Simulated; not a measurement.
# Charge state −1 of H_i (antibonding, by C) in SiC (P6_3mc), part 2 of 2

Aim: the structure, spin and electronic states of H_i (antibonding, by C) in SiC (P6_3mc) with charge −1. The model is a cell of 108 host atoms with 1 H put in.

Plane-wave PAW DFT, r2SCAN; relaxation and single points of a defect supercell at fixed charge in a uniform background.

So far: Set-up; Relaxation, r2SCAN.

### 2. Relaxation, r2SCAN (continued)

Level of this step: plane-wave PAW DFT, r2SCAN; relaxation of all atoms of a defect supercell at fixed charge in a uniform background; PAW set soft_1.

Step by step (22 of 25):

```
step  energy less that of the first step (eV)  largest force component (eV/Å)
   1                                   0.0000                          3.3900
   2                                  -3.5588                          1.5782
   3                                  -3.6647                          9.7252
   4                                  -4.6603                          1.0945
   6                                  -4.6932                          0.2449
   7                                  -4.7008                          0.3264
   8                                  -4.7064                          0.2538
   9                                  -4.7097                          0.1421
  10                                  -4.7200                          0.0646
  11                                  -4.7227                          0.0676
  12                                  -4.7246                          0.0654
  14                                  -4.7421                          0.5232
  15                                  -4.7768                          0.7000
  16                                  -4.9398                          0.6000
  17                                  -5.2405                          1.9538
  18                                  -5.9208                          2.3498
  19                                  -6.5467                          2.0288
  20                                  -7.2107                          1.0301
  22                                  -7.3409                          0.1704
  23                                  -7.3469                          0.0466
  24                                  -7.3467                          0.0447
  25                                  -7.3472                          0.0097
```

Relaxation steps 22, 24 were tried and not accepted.

The atoms that moved most (Å, from the sites as typed, ahead of the random displacement, the mean shift of all atoms taken out):

```
atom      dx      dy      dz  length
H109  -0.619  -1.352   0.853   1.714
 Si3   0.005   0.075  -0.032   0.082
 C59   0.041   0.034  -0.043   0.068
Si15   0.058  -0.018  -0.030   0.068
Si53   0.002   0.014   0.066   0.067
Si51  -0.048  -0.019  -0.032   0.061
 C23  -0.032   0.034  -0.039   0.061
 C57   0.007   0.052   0.027   0.059
```

The largest force component ends at 0.0097 eV/Å, within the tolerance of 0.02 eV/Å. The energy fell by 7.35 eV, counted from the randomly displaced start.

Neighbours of H109 at the end:

```
atom  distance (Å)
Si53         1.757
Si15         1.762
 Si3         1.764
Si51         1.765
 C23         2.162
  C9         2.164
 C57         2.165
 C11         2.166
 C59         2.167
 C45         2.169
```

### 3. Levels and charges at this geometry

The relaxed structure is kept and the sampling changed to a 2×2×2 shifted mesh. This run also reports how far each state near the gap is spread.

The sampling is now a 2×2×2 shifted mesh.

File qm1.point/input.yaml:

```yaml
crystal:
  checkpoint: "../qm1.relax.run"
  host: checkpoint
total_charge: -1
basis:
  ecutwfc: 500
  xc_grid: 2
hamiltonian:
  xc: r2scan
  pseudopotentials: { kind: paw, paw: { folder: soft_1 } }
kpoints:
  mp_grid: { grid: [2, 2, 2], shift: [0.5, 0.5, 0.5] }
scf:
  occupations: { method: fermi_dirac, width: 0.01 }
  max_iter: 80
output:
  forces: true
  eigenvalues: true
  charged_corrections:
    epsilon: [7.09, 7.09, 7.35]
    static_epsilon: [10.43, 10.43, 10.95]
    defect_position: [0.490717, 0.509283, 0.565909]
  eigenstates: { localisation: true }
  populations: true
  band_densities: [{ bands: [v1, v1] }, { bands: [c1, c1] }]
  write_density: true
  write_potential: true
  volumetric_format: npy
checkpoint:
  read: "../qm1.relax.run"
  write: "../qm1.point.run"
  compress: false
  write_wavefunctions: false
  write_every: 100000
```

Command:

```console
$ dft run input.yaml --threads 8 --pin off --max-ram 15073MiB --backend cpu --events-out ev --progress --plain --runs-dir out
```

Numbers of over 12 decimals in the logs are rounded to 6 here.

What it wrote:

```text
[...]
crystal.checkpoint: the structure is that of <dir>, a `relax` run, at its step 25: its result, under r2scan at a charge of -1 e; 109 atoms read, 0 with a starting moment; crystal.structure_sha256 for this input is
[...]
Crystal: 109 atoms, lattice volume = 1018.630 Å³
Basis set: ecut = 500 eV, 25889 PW (Γ), exchange–correlation on 144×144×216 points (8 copies of the dense FFT grid, shifted against one another)
Bands: 326, of which v1, the nominal top of the filled ones, is band 217 counted from 1 (216 counted from 0)
Symmetry: 1 space group operations
[...]
k-points: 4 of 8 (time reversal used)
[...]
SCF iter   6: F=-48126.310276 eV  HF=-48126.310276 eV  |F-HF|=3.75e-9  |Δ(HF+E_count)|=   8.45e-8  Δρ=1.02e-6  dr2=1.32e-8  dr2_τ=1.06e-9  ethr=2.30e-11  ⟨swp⟩=16.2  Hψ=9880  notcnv=0
SCF 1 converged in 6 iterations: F = -48126.310276 eV  dr2 = 1.32e-8
[...]
SCF converged after 6 iterations
Free energy (F): -48126.310276 eV
[...]
Internal energy: -48126.310276 eV  (E = F + TS)
E sigma→0 (E₀):  -48126.310276 eV
Fermi energy:    12.177815 eV
[...]
--- Forces (eV/Å), atoms counted from 1 ---
  atom   1  Si     0.05548964    -0.04185253     0.06464675
  atom   2  Si    -0.05864235     0.02760615     0.04211659
  [... 12 atoms left out ...]
  atom  15  Si     0.04952134    -0.02791072     0.00434107
  [... 7 atoms left out ...]
  atom  23  C     -0.09118547     0.04500971    -0.06374995
  [... 27 atoms left out ...]
  atom  51  Si     0.00174219    -0.03047599     0.01409664
  [... 1 atom left out ...]
  atom  53  Si     0.02180278    -0.00962383     0.04948471
  [... 3 atoms left out ...]
  atom  57  C      0.00358566    -0.00656661    -0.12446673
  [... 1 atom left out ...]
  atom  59  C     -0.09325806     0.04866495     0.04543963
  [... 3 atoms left out ...]
  atom  63  Si     0.06455050    -0.00027808     0.03907575
  [... 7 atoms left out ...]
  atom  71  C     -0.01818874     0.02636348    -0.01347946
  [... 29 atoms left out ...]
  atom 101  Si     0.06595498    -0.00672206     0.03027064
  [... 7 atoms left out ...]
  atom 109  H      0.03008577    -0.00956095     0.01480779
  max |Σ_I F_I| component: 6.24e-2 eV/Å
[...]
F Makov-Payne    = n/a  (the rows are of the electrons' constant alone; dft place-levels tells what screens the charge)
[...]
--- Band table (eV) ---
[...]
[... further k-points left out ...]
--- Löwdin populations: 109 sites ---
  site symbol       q [e]
     0     Si      2.8722
     1     Si      2.8792
  [... 12 atoms left out ...]
    14     Si      2.8955
  [... 7 atoms left out ...]
    22      C      5.0423
  [... 27 atoms left out ...]
    50     Si      2.8962
  [... 1 atom left out ...]
    52     Si      2.8935
  [... 3 atoms left out ...]
    56      C      5.0387
  [... 1 atom left out ...]
    58      C      5.0429
  [... 3 atoms left out ...]
    62     Si      2.8882
  [... 7 atoms left out ...]
    70      C      5.0385
  [... 29 atoms left out ...]
   100     Si      2.8863
  [... 7 atoms left out ...]
   108      H      1.2292
  spilling = 0.010813 (of n_electrons = 434.000000)
--- Band densities, each state counted as filled ---
  window                                       electrons  max residual (eV)  cut levels
  bands: [v1, v1]                               2.000000             3.1e-9           0
  bands: [c1, c1]                               2.000000             1.5e-4           0
```

Run time: 2.7 min. Hardware: 8 threads of Arm Neoverse N1, shared host; peak memory 7.5 GiB; 21 min of CPU time.

Under r2SCAN at a 2×2×2 shifted mesh the largest force component on this structure is 0.15 eV/Å, so it isn't at rest in these settings.

From eigenstates.tsv, first k-point; energies on the run's zero. The participation number counts the atoms that a state is spread over, of 109; bands count from 0.

```
spin  band  energy (eV)  occupation  participation  largest share on  share
both   211        9.988        2.00           71.9               C44   0.03
both   212       10.122        2.00           76.4               C21   0.03
both   213       10.158        2.00           70.1               C93   0.03
both   214       10.222        2.00           71.1               C33   0.04
both   215       10.376        2.00           71.1               C21   0.03
both   216       11.132        2.00           12.0              H109   0.25
both   217       13.451        0.00           82.0              Si64   0.02
both   218       13.507        0.00           64.5              Si40   0.03
both   219       13.839        0.00           83.6              Si27   0.02
both   220       14.025        0.00          104.7              Si13   0.02
both   221       14.241        0.00           93.4              Si99   0.02
```

Under r2SCAN at the first k-point of a 2×2×2 shifted mesh, the highest filled state is spread over 12 of 109 atoms, and the lowest empty one, 2.32 eV above it, is spread over 82 of 109 atoms.

Valence electrons by atom (Löwdin), nearest atoms first, with the excess over far atoms of the same element, which can also hold differences between inequivalent host sites (the log counts sites from 0):

```
 atom  distance from the centre (Å)  electrons  excess
  C59                          1.11      5.043   0.005
 H109                          1.72      1.229       -
 Si51                          1.74      2.896   0.008
 Si53                          1.74      2.893   0.005
Si101                          1.81      2.886  -0.002
  C71                          2.21      5.039   0.001
  C23                          2.23      5.042   0.005
  C57                          2.23      5.039   0.001
```

Smooth density of the highest filled band in the ac plane at fractional y = 0.509, through the centre, with atoms of Si and C within 0.45 Å of it.

Ten steps, logarithmic in the rise over the least value, from '0' (0.000 Å⁻³) to '9' (0.057 Å⁻³), each cell a mean:
```
0000000000000000000000000
0110000000000000001110000
1111000010000000001211000
0000000100110010000000000
1100000000100000000011111
2113210122222210132022222
2268742568997641577423333
1478753678998752678621222
1244335654445664234311111
1011146752013676301101111
2135665665345765654212323
1357898445455458986422212
0246776312222146765410000
0012332000000012332100000
0000011000000001100000000
0000111111001111110000000
0000000000000000000000000
0000011100000011100000000
0000001100000111000000000
0000111000000001110000110
0011111000000001111100000
0111000000000000001210000
0011000000000000001100000
0222100000110000012210000
```
Columns run along a (9.0 Å), rows up along c (14.7 Å). Atoms in or near the plane, at fractional coordinates: Si at (0.11, 0.83), Si at (0.11, 0.17), C at (0.11, 0.71), C at (0.11, 0.04), Si at (0.45, 0.83), Si at (0.45, 0.17), C at (0.45, 0.71), C at (0.45, 0.04), Si at (0.78, 0.83), Si at (0.78, 0.17), C at (0.78, 0.71), C at (0.78, 0.04).

Smooth density of the lowest empty band in the ac plane at fractional y = 0.509, through the centre, with atoms of Si and C within 0.45 Å of it.

Ten steps, logarithmic in the rise over the least value, from '0' (0.00 × 1e-2 Å⁻³) to '9' (1.21 × 1e-2 Å⁻³), each cell a mean:
```
7546788764367899874567888
5334566554356777653245666
1222222112333332211222222
4333432334345544443333223
5434544443246666664234445
4443343333444566654333444
5653233235654345444553344
3321123213443222223443322
2222345542123444433334454
1111234432002344321112333
2101244211001355310001234
4321244444433466531223455
3332211345555432223333323
4323344444455665433344555
3223566531235676531245665
5556664456677754445667534
8887764689999864677888757
8888875689999864678888756
8888887568998877667888767
5566677545666677645665566
4565556665554444457644454
3554244444554222356643333
5777654236887544335886433
7778887656788888766898777
```
Columns run along a (9.0 Å), rows up along c (14.7 Å). Atoms in or near the plane, at fractional coordinates: Si at (0.11, 0.83), Si at (0.11, 0.17), C at (0.11, 0.71), C at (0.11, 0.04), Si at (0.45, 0.83), Si at (0.45, 0.17), C at (0.45, 0.71), C at (0.45, 0.04), Si at (0.78, 0.83), Si at (0.78, 0.17), C at (0.78, 0.71), C at (0.78, 0.04).

Valence density in the ac plane at fractional y = 0.509, through the centre, with atoms of Si and C within 0.45 Å of it. It is the smooth field of the valence electrons, not physical close to the nuclei.

Ten even steps from '_' (0.1 e/Å³) to '@' (1.6 e/Å³), each cell a mean:
```
..........________........________........________
__________________________________________________
..........________........________........________
............__..............____..............__..
..........________........________..........______
..--====::______..--====::..____..::====--..______
==%%@@%%++::....--**@@%%**--....--**@@@@##--::..::
++##%%##++--..::==**####**--..::==**%%%%##==::..--
::::..::::......................::::..::::::......
..______..::----..________::----::________..----::
::______::**%%**--______..==##%%==..____..--**%%++
::____..::**%%**--..____..==##%%++::____..--**##++
__________..::....________..::::..________........
__________________________________________________
__________..::....________........________....::..
..______..::::::..______....::::....______..::::::
__________........________........________........
..______..::----..______..::----::..______..----::
--::..::--**##**==::....--++####++--....::==####**
==::..::==******++--....==++****++==....--++**##**
::......::......::......::::......::......::......
..--==--..______..::====::________::====--..______
--##@@##--..____::**@@%%==..____..==%%@@**::____..
--**%%##--..__..::++%%##==::____..==##%%++::..__..
```
Columns run along a (9.0 Å), rows up along c (14.7 Å). Atoms in or near the plane, at fractional coordinates: Si at (0.11, 0.83), Si at (0.11, 0.17), C at (0.11, 0.71), C at (0.11, 0.04), Si at (0.45, 0.83), Si at (0.45, 0.17), C at (0.45, 0.71), C at (0.45, 0.04), Si at (0.78, 0.83), Si at (0.78, 0.17), C at (0.78, 0.71), C at (0.78, 0.04).

From the caveats of place-levels on the r2SCAN run of this state at a 2×2×2 shifted mesh, each cut to its opening words:

- charge −1: how wide its charge is, is not read beside other atoms or cores, and a band state would take no correction

### 4. Summary of results

```
charge                                                                 : −1
total moment                                                           : none, the run has no spin polarisation
energy gained in the first finished relaxation of this state as set up : 7.35 eV, from the start as set up
largest displacement from the places given at the start                : 1.71 Å
neighbours of H109                                                     : Si 1.76, Si 1.76, Si 1.76, Si 1.77, C 2.16, C 2.16, C 2.17, C 2.17, C 2.17, C 2.17 Å
highest filled state at the first k-point                              : spread over 12 of 109 atoms
lowest empty state at the first k-point                                : 2.32 eV above it, spread over 82 of 109 atoms
```

What this shows: At charge −1 the cell relaxes by 7.35 eV from its start (a figure that depends in part on that start) in its first finished relaxation; after the last one (r2SCAN) atoms stand up to 1.71 Å from the places given at the start; at the first k-point the highest filled state is spread over 12 of 109 atoms and the lowest empty one lies 2.32 eV above it. place-levels (r2SCAN) holds charge −1 at 0 μB, and puts (0/−1) at 0.25 eV (with band filling) (no change of the lowest state) above the valence top, with a gap of 2.36 eV. The energy fell by 7.347 eV from the randomly displaced start; against the sites as typed, H109 ends farthest off, by 1.71 Å, once the mean shift is taken out. H109 ends 1.72 Å from where it was put, so the defect's name tells the start alone. Against a neutral run at the same places, place-levels reads the difference in charge as wide (1.39 Å where it is widest against the cell, wide from 1.34 Å); the carrier so read can be that of either run. Limits: the images are only 9.0 Å apart; r2SCAN makes the gap too small and tends to spread out bound carriers; force components of up to 0.15 eV/Å remain in a run at the final settings.

[Logs are printed without paths, hosts, clocks, repeated set-up lines and the standing remarks that a program may print on its own settings, such as how far it seeks lower states.]

[Hosts, paths, dates, database ids (printed as entryN), source tags and the programs' standing remarks are cut or masked in the printed files.]

[A defect's name tells the site on which it was built; relaxed atoms can leave that site.]

[For some hosts the program warned that the k-mesh of the response run may be too coarse for force constants and the static dielectric constant; such warnings are not shown here.]
